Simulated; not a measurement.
# λ, α²F and ρ(T) of GeRh (Pnma), part 2 of 3

Wanted: the electron–phonon coupling λ, α²F(ω) and the phonon-limited resistivity of GeRh (Pnma), on meshes from cheap to dear.

DFT PBEsol, scalar-relativistic, plane waves, PAW; PAW set soft_1.

So far. Step 2 (Relaxing cell and atoms): The largest force is now 0.0029 eV/Å and the largest stress component 0.0098 GPa. The relaxed cell has a, b, c = 5.633, 3.322, 6.367 Å (conventional setting).

## (3) Tight relaxation

Phonons are second derivatives about the minimum, so the remaining forces must be small: the thresholds are tightened.

Input file input.yaml:

```yaml
crystal:
  lattice:
    - [5.6331411078, 0.0, 0.0]
    - [0.0, 3.321963036, 0.0]
    - [0.0, 0.0, 6.3667598901]
  atoms:
    - { symbol: Ge, position: [0.808123054, 0.75, 0.5672713529] }
    - { symbol: Ge, position: [0.191876946, 0.25, 0.4327286471] }
    - { symbol: Ge, position: [0.691876946, 0.25, 0.0672713529] }
    - { symbol: Ge, position: [0.308123054, 0.75, 0.9327286471] }
    - { symbol: Rh, position: [0.9939960464, 0.75, 0.2019876972] }
    - { symbol: Rh, position: [0.0060039536, 0.25, 0.7980123028] }
    - { symbol: Rh, position: [0.5060039536, 0.25, 0.7019876972] }
    - { symbol: Rh, position: [0.4939960464, 0.75, 0.2980123028] }
kpoints:
  mp_grid: { grid: [6, 8, 4] }
hamiltonian:
  xc: pbesol
  pseudopotentials: { kind: paw, paw: { folder: soft_1 }, xc_functional: pbe }
scf:
  occupations: { method: methfessel_paxton, width: 0.2 }
output:
  forces: true
  stress: true
  eigenvalues: true
relax:
  adjacent_minimum: "off"
  f_tol: 0.001
  max_steps: 60
  cell: { stress_tol: 0.01 }
```

Started as:

```console
$ dft run input.yaml --threads 8 --pin off --max-ram 20480MiB --backend cpu --events-out ev --progress --plain --runs-dir out
```

Numbers of over 12 decimals in the logs are rounded to 6 here.

Log:

```text
[the first part of the log is left out]
  atom   2  Ge     0.00000655    -0.00000000     0.00000549
  atom   3  Ge     0.00000655     0.00000000    -0.00000549
  atom   4  Ge    -0.00000655    -0.00000000     0.00000549
  atom   5  Rh     0.00010722     0.00000000    -0.00011239
  atom   6  Rh    -0.00010722    -0.00000000     0.00011239
  atom   7  Rh    -0.00010722     0.00000000    -0.00011239
  atom   8  Rh     0.00010722     0.00000000     0.00011239
  max |Σ_I F_I| component: 1.73e-18 eV/Å
--- Stress (GPa, compression-positive) ---
[...]
cell:  # Å, volume = 119.1733 Å³
    - [5.630578, 0, 0]
    - [0, 3.326588, 0]
    - [0, 0, 6.362489]
  atoms:
    - { symbol: Ge, position: [0.808030, 0.750000, 0.567545] }
    - { symbol: Ge, position: [0.191970, 0.25, 0.432455] }
    - { symbol: Ge, position: [0.691970, 0.25, 0.067545] }
    - { symbol: Ge, position: [0.308030, 0.750000, 0.932455] }
    - { symbol: Rh, position: [0.993919, 0.750000, 0.202164] }
    - { symbol: Rh, position: [0.00608129, 0.25, 0.797836] }
    - { symbol: Rh, position: [0.506081, 0.25, 0.702164] }
    - { symbol: Rh, position: [0.493919, 0.750000, 0.297836] }
[key lines of the parts left out:]
P = ⅓ Tr σ = -0.0031 GPa (-0.031 kbar)
```

Wall time 24 s (8 threads of Arm Neoverse V1, shared host); peak memory 0.96 GiB.

Relaxation path:

```
step  energy less that of the first step (eV)  largest force component (eV/Å)  pressure (GPa)  volume (Å³)
   1                                   0.0000                          0.0105           -0.02       119.14
   2                                  -0.0001                          0.0030           -0.01       119.16
   3                                  -0.0001                          0.0009            0.00       119.17
   4                                  -0.0001                          0.0001            0.00       119.17
   5                                  -0.0001                          0.0001            0.00       119.17
```

The log counts 1 steps on a newly chosen plane-wave basis, not all of them marked here; energy and pressure can jump at such steps.

```
conventional cell, symmetrised  before  after  change
                         a (Å)   5.633  5.631  -0.0 %
                         b (Å)   3.322  3.327  +0.1 %
                         c (Å)   6.367  6.362  -0.1 %
              volume (Å³/atom)   14.89  14.90  +0.0 %
```

Numbers from this step:

| Item | Value |
| --- | --- |
| pressure | -0.003147 GPa |
| volume per atom | 14.90 Å³/atom |

The largest force is now 1.1e-4 eV/Å and the largest stress component 0.0082 GPa, small enough for phonons.

## (4) Resistivity: q 2×2×1, k 4×6×3, scattering 8×8×8

A first run on coarse meshes.

Input file input.yaml:

```yaml
crystal:
  lattice:
    - [5.6305783911, 0.0, 0.0]
    - [0.0, 3.3265878576, 0.0]
    - [0.0, 0.0, 6.3624894811]
  atoms:
    - { symbol: Ge, position: [0.8080295891, 0.75, 0.5675446783] }
    - { symbol: Ge, position: [0.1919704109, 0.25, 0.4324553217] }
    - { symbol: Ge, position: [0.6919704109, 0.25, 0.0675446783] }
    - { symbol: Ge, position: [0.3080295891, 0.75, 0.9324553217] }
    - { symbol: Rh, position: [0.9939187114, 0.75, 0.2021635344] }
    - { symbol: Rh, position: [0.0060812886, 0.25, 0.7978364656] }
    - { symbol: Rh, position: [0.5060812886, 0.25, 0.7021635344] }
    - { symbol: Rh, position: [0.4939187114, 0.75, 0.2978364656] }
kpoints:
  mp_grid: { grid: [4, 6, 3] }
hamiltonian:
  xc: pbesol
  pseudopotentials: { kind: paw, paw: { folder: soft_1 }, xc_functional: pbe }
scf:
  occupations: { method: methfessel_paxton, width: 0.2 }
output:
  eigenvalues: true
phonons:
  method: dfpt
  qmesh: [2, 2, 1]
  temperatures: { t_max: 1000, t_step: 50 }
  qpath:
    path:
      - [[0.0, 0.0, 0.0], [0.5, 0.0, 0.0], [0.5, 0.5, 0.0], [0.0, 0.5, 0.0], [0.0, 0.0, 0.0], [0.0, 0.0, 0.5], [0.5, 0.0, 0.5], [0.5, 0.5, 0.5], [0.0, 0.5, 0.5], [0.0, 0.0, 0.5]]
      - [[0.5, 0.0, 0.0], [0.5, 0.0, 0.5]]
      - [[0.0, 0.5, 0.0], [0.0, 0.5, 0.5]]
      - [[0.5, 0.5, 0.0], [0.5, 0.5, 0.5]]
    npoints: 10
  electrical_resistivity:
    mesh: [8, 8, 8]
    temperatures: [20.0, 50.0, 80.0, 100.0, 150.0, 200.0, 273.0, 300.0, 400.0, 500.0, 600.0, 800.0]
  superconductivity: { mesh: [8, 8, 8], eliashberg_equations: false }
  electron_occupations: "off"
```

Log:

```text
[...]
Crystal: 8 atoms, lattice volume = 119.173 Å³
Basis set: ecut = 420 eV, 2333 PW (Γ), exchange–correlation on 80×48×96 points (8 copies of the dense FFT grid, shifted against one another)
Bands: 75, of which v1, the nominal top of the filled ones, is band 62 counted from 1 (61 counted from 0)
Symmetry: 8 space group operations
k-points: 24 of 72
[...]
SCF iter   1: F=—  HF=-42377.663599 eV  |F-HF|=—  |Δ(HF+E_count)|=         —  Δρ=1.18e-1  dr2=1.98e1  ethr=3.10e-3  ⟨swp⟩=5.1  Hψ=5805  notcnv=0
[...]
SCF iter  12: F=-42373.858922 eV  HF=-42373.858922 eV  |F-HF|=0.00e0  |Δ(HF+E_count)|=  7.28e-12  S|Δr|=    0.00e0  Δρ=6.46e-8  dr2=5.69e-12  ethr=1.00e-12  ⟨swp⟩=10.7  Hψ=8755  notcnv=0
SCF 1 converged in 12 iterations: F = -42373.858922 eV  dr2 = 5.69e-12
[...]
phonons: the bands overlap, so this run is a metal and interpolates without the dipole-dipole term. If the crystal is really an insulator or semiconductor, its LO-TO splitting is missing
NSCF: frozen V_eff on 24 k-points
[...]
DFPT response loops at q = (0, 0, 0) (fractional): preconditioner auto → Kerker (q_TF=auto, 2.746 Å⁻¹) (partly filled bands, converged f_vac=0.000); β = 1.00, the filter's whole step (`scf.mixing.beta` (0.50) is not read by the response loops under this deck's `scf.mixing.preconditioner`; to damp them name `kerker` or `kerker_dos`, under which they read `scf.mixing.beta`, and type it under 1.00, their step now; both keys bind the ground state too); Broyden in place of MSR1
[...]
SCF iter   1: F=—  HF=-42377.663599 eV  |F-HF|=—  |Δ(HF+E_count)|=         —  Δρ=1.18e-1  dr2=1.98e1  ethr=3.10e-3  ⟨swp⟩=5.1  Hψ=5805  notcnv=0
[...]
SCF iter  12: F=-42373.858922 eV  HF=-42373.858922 eV  |F-HF|=0.00e0  |Δ(HF+E_count)|=  7.28e-12  S|Δr|=    0.00e0  Δρ=6.47e-8  dr2=5.72e-12  ethr=1.00e-12  ⟨swp⟩=3.0  Hψ=4008  notcnv=0
SCF 2 converged in 12 iterations: F = -42373.858922 eV  dr2 = 5.72e-12
[...]
SCF converged after 12 iterations
Stability not checked: this state was not tested for a lower state beside it, because cold or Methfessel-Paxton smearing, or corrected tetrahedra, fill the levels in a way that the test cannot read (fill_not_monotonic; see scf.lower_state_search)
Free energy (F): -42373.858922 eV
[...]
Internal energy: -42373.850319 eV  (E = F + TS)
E sigma→0 (E₀):  -42373.856771 eV
Entropy (-TS):   -0.008603 eV (-1.075 meV/atom)
Fermi energy:    16.905463 eV
Step filling:    the computed levels leave a gap of 0.0013 eV = 0.0 smearing widths at the electron count; against every level under it full and every level over it empty, smearing changes F+E_penalty+E_count by +0.128 meV and its σ→0 estimate by +2.279 meV
[...]
--- Band table (eV; the first three rows and the last of 24) ---
  k-point 0: bands = [... 58 lower, 15.7512, 15.9270, 16.0218, 16.7005, 17.5403, 18.1472, 19.3784, 19.6235, ... 9 higher]
  k-point 1: bands = [... 58 lower, 15.8702, 15.9699, 16.0358, 16.1602, 17.8378, 18.9564, 19.2882, 20.0661, ... 9 higher]
  k-point 2: bands = [... 58 lower, 15.8302, 15.8933, 16.8753, 16.9591, 17.0339, 17.6238, 19.6483, 19.8411, ... 9 higher]
  k-point 23: bands = [... 58 lower, 15.9696, 15.9696, 16.7027, 16.7027, 16.7027, 16.7027, 20.0189, 20.0189, ... 9 higher]
--- Phonons (Γ-DFPT): 6 representative perturbations + reference (Σ response iterations 31) ---
  ASR residual: 1.602e-5 → 0.000e0 eV/Å²; symmetrization residual: 2.597e-7 eV/Å²
  ASR residual per site (eV/Å²): 6.66e-6 6.66e-6 6.66e-6 6.66e-6 1.60e-5 1.60e-5 1.60e-5 1.60e-5
  Γ frequencies (cm⁻¹): 0.00 0.00 0.00 87.85 125.08 125.10 137.32 138.55 147.96 149.86 157.06 178.70 186.21 189.79 191.94 200.22 204.11 214.88 232.37 233.52 239.39 247.09 259.07 259.10
--- Phonons (arbitrary-q DFPT): 4 irreducible q on the 2×2×1 mesh ---
  q = [0.0000, 0.0000, 0.0000] (star 1, of the zone-centre solve; hermiticity 3.69e-8, symmetrization 1.13e-13): -0.00 0.00 0.00 87.85 125.08 125.10 137.32 138.55 147.96 149.86 157.06 178.70 186.21 189.79 191.94 200.22 204.11 214.88 232.37 233.52 239.39 247.09 259.07 259.10
  q = [0.0000, -0.5000, 0.0000] (star 1, 6 solved perturbations on 28 of 72 k-point pairs; hermiticity 7.99e-8, symmetrization 1.76e-10): 68.56 68.56 90.00 90.00 122.25 122.25 124.89 124.89 147.82 147.82 158.13 158.13 185.16 185.16 203.49 203.49 235.27 235.27 243.23 243.23 247.48 247.48 266.33 266.33
[...]
sum rule: each row above includes the acoustic sum rule's correction from the zone centre's row sums; it moved no ω² by more than (0.21 cm⁻¹)²
  mesh force constants: q→R imaginary residual 0.00e0; ASR residual 1.602e-5 → 0.000e0 eV/Å²; symmetrization residual 4.441e-16 eV/Å²
  interpolated dispersion: 124 rows × 24 modes
  density of states and harmonic sums: on the 12×20×10 q-mesh, interpolated from the force constants of a 2×2×1 supercell (no non-analytic term)
  largest difference from the sums on the solved wave vectors: F 1.61e-1 eV, S 2.25e-4 and C_V 6.45e-5 eV/K
  zero-point energy: 0.256421 eV/cell   skipped modes (ω ≤ 0): 3   left out of the sums: 5.21e-5 of the cell's modes: C_V's classical limit lies that fraction below 3 k_B per atom; for a crystal, a wire or a layer, F and S can be off by more, and a phonons.interpolated_qmesh denser along its periods is the remedy for the sampling
--- Electrical resistivity: potentials and phonons of a 2×2×1 supercell ---
  scattering by harmonic phonons alone, with no dipole-dipole term; scattering by other electrons, impurities, surfaces and spin disorder is left out, and so is spin–orbit coupling
  the resistivity is that of a variational response, whose dependence on the energy is improved iteratively
  at the Fermi level of each mesh (of a tensor a third of its trace):
           mesh   spin    states/(eV spin)  plasma energy (eV)         λ      λ_tr    ħω_log (meV)
          8×8×8                     1.7644              3.7688    0.5704    0.6240          10.817
          4×4×4                     1.8323              3.3630    0.7193    0.7739           9.923
  resistivity on the deck's mesh, µΩ·cm:
     T (K)       trace/3  mesh converged            xx            yy            zz    lowest order   relaxation time
     20.00     5.7503e-1              no      1.0520e0     1.2607e-1     5.4702e-1        1.0593e0         5.5770e-1
     50.00      5.7188e0              no      1.0115e1      1.6898e0      5.3517e0        7.6280e0          5.5381e0
     80.00      1.2986e1              no      2.2852e1      4.1143e0      1.1992e1        1.5911e1          1.2628e1
    100.00      1.8170e1              no      3.1958e1      5.8480e0      1.6703e1        2.1660e1          1.7697e1
    150.00      3.1116e1              no      5.4704e1      1.0172e1      2.8473e1        3.6000e1          3.0367e1
    200.00      4.3778e1              no      7.6913e1      1.4401e1      4.0020e1        5.0135e1          4.2759e1
    273.00      6.2011e1              no      1.0887e2      2.0477e1      5.6689e1        7.0618e1          6.0598e1
    300.00      6.8740e1              no      1.2066e2      2.2709e1      6.2847e1        7.8198e1          6.7181e1
    400.00      9.3775e1              no      1.6459e2      3.0932e1      8.5798e1        1.0648e2          9.1674e1
    500.00      1.1908e2              no      2.0903e2      3.9106e1      1.0909e2        1.3522e2          1.1644e2
    600.00      1.4465e2              no      2.5391e2      4.7236e1      1.3281e2        1.6448e2          1.4149e2
    800.00      1.9641e2              no      3.4447e2      6.3394e1      1.8137e2        2.2449e2          1.9222e2
  mean free path at 20 K (of a tensor a third of its trace): 1002 nm by what each carries, 477 by the Fermi surface alone
  Hall coefficient in a weak field at 20 K (a third of the trace): 6.436e-10 m³/C (how far it moves between the two finest meshes is not known); by each state's relaxation time: 6.358e-10 m³/C; by a constant relaxation time: 1.374e-10 m³/C
[...]
the resistivity times a path that all electrons share, by the Fermi surface of the deck's mesh alone (a third of the trace): 2.107e-15 Ω·m²
  not converged in the mesh (λ; λ_tr; the resistivity at 20 K by 186.44 %; the resistivity at 50 K by 151.80 %; the resistivity at 80 K by 134.78 %; the resistivity at 100 K by 128.51 %; the resistivity at 150 K by 120.03 %; the resistivity at 200 K by 114.85 %; the resistivity at 273 K by 108.43 %; the resistivity at 300 K by 106.13 %; the resistivity at 400 K by 97.97 %; the resistivity at 500 K by 90.47 %; the res [...]
  vibrations of 4 cells: unjudged by the run; compare a larger repeat
  the changes of the potential over all sites missed a rigid shift's by 0.00 % (the site terms' by 0.03 %)
  between the force constants' wavevectors the phonons are obtained by Fourier interpolation alone: phonons.electron_occupations is off
--- Superconductivity: potentials and phonons of a 2×2×1 supercell ---
  pairing by harmonic phonons, in the closed forms alone; spin fluctuations are left out, and so is spin–orbit coupling
           mesh         λ    ħω_log (meV)  μ* declared at (meV)
          8×8×8    0.5704          10.817               15.122
          4×4×4    0.7193           9.923               14.064
  λ by the species' shares of the modes' patterns: Ge 0.2171, Rh 0.3534
  transition temperature on the deck's mesh (K), isotropic and anisotropic, restricted to the Fermi surface (FSR) and over the full bandwidth (FBW), and the last with the density of states resolved in a narrower window:
        μ*   McMillan   Allen–Dynes      iso. FSR      iso. FBW    aniso. FSR    aniso. FBW  narrow window
      0.08      3.053         3.155             -             -             -             -              -
      0.10      2.450         2.524             -             -             -             -              -
      0.12      1.910         1.962             -             -             -             -              -
      0.13      1.665         1.708             -             -             -             -              -
      0.14      1.437         1.473             -             -             -             -              -
      0.16      1.035         1.059             -             -             -             -              -
      0.20      0.450         0.459             -             -             -             -              -
  not judged without the Eliashberg equations: between neighbouring meshes, the two finest first, λ moves by 26.09 %
  vibrations of 4 cells: unjudged by the run; compare a larger repeat
[...]
```

The job ended after 5.2 min (8 threads; peak memory 2.1 GiB; 37 min of CPU time).

The column dr2 measures how far the density is from self-consistency, as an energy; F and HF (Harris–Foulkes) agree once it is small.

This step gave:

- zero point energy: 0.2564 eV/cell
- share of imaginary modes in the plain interpolation between solved wavevectors: 0
- highest frequency, solved or plainly interpolated: 266.5 cm⁻¹
- Debye temperature (second moment): 339 K
- resistivity at 300 K: 68.74 μΩ cm, mean of the axes
- coupling constant λ: 0.5704
- density of states at the Fermi level: 1.764 states/eV a spin and cell
- log mean phonon energy ħω_log: 10.82 meV
- transport coupling constant λ_tr: 0.6287, 0.5869, 0.6563 (xx, yy, zz)
- Drude plasma energy: 2.317, 5.072, 3.394 eV (xx, yy, zz)
- resistivity times mean free path: 35.32, 9.576, 18.31 × 10⁻¹⁶ Ω m² (xx, yy, zz)
- second-moment phonon energy ħω₂: 15.12 meV

The Eliashberg function α²F has structure finer than the step of the table below, so its rows give means over 1 meV, whole bins alone (the curve runs from 0.129 to 32.9 meV). Peaks (meV: height): α²F 5.8: 0.255, 11.0: 0.212, 17.2: 0.177, 18.4: 0.232, 24.6: 0.259, 29.0: 0.179, 30.6: 0.268; α²F tr 5.8: 0.314, 11.0: 0.226, 17.2: 0.181, 18.4: 0.252, 24.6: 0.267, 29.0: 0.176, 30.6: 0.275.

The Eliashberg function α²F by phonon energy; means over each step:

```
phonon energy (meV)     α²F  α²F tr
                  1  4.0e-6       0
                  2  1.6e-4  9.0e-5
                  3  8.6e-4  6.0e-4
                  4  0.0139  0.0154
                  5   0.127   0.159
                  6   0.236   0.287
                  7   0.180   0.203
                  8   0.154   0.158
                  9   0.161   0.165
                 10   0.187   0.196
                 11   0.195   0.210
                 12   0.128   0.145
                 13  0.0440  0.0483
                 14  0.0851  0.0950
                 15   0.116   0.129
                 16   0.114   0.120
                 17   0.141   0.148
                 18   0.155   0.166
                 19   0.110   0.118
                 20  0.0882  0.0919
                 21   0.101   0.106
                 22   0.114   0.111
                 23   0.119   0.116
                 24   0.112   0.108
                 25   0.161   0.166
                 26  0.0678  0.0687
                 27  0.0812  0.0811
                 28   0.101   0.102
                 29   0.153   0.151
                 30   0.153   0.155
                 31   0.176   0.178
                 32   0.108   0.104
```

By its own test the run is not converged in the mesh. λ = 0.570 and 68.7 μΩ cm at 300 K. The run's own test puts 106 % between its two finest meshes on the component of the resistivity at 300 K that moves most, so it is not converged. By the run's own test λ moves by 26 % between its two finest scattering meshes.

(Continued in part 3 of 3.)

[Logs are printed without paths, hosts, clocks, repeated set-up lines and the standing remarks that a program may print on its own settings, such as how far it seeks lower states.]

[Hosts, paths, dates, database ids (printed as entryN), source tags and the programs' standing remarks are cut or masked in the printed files.]
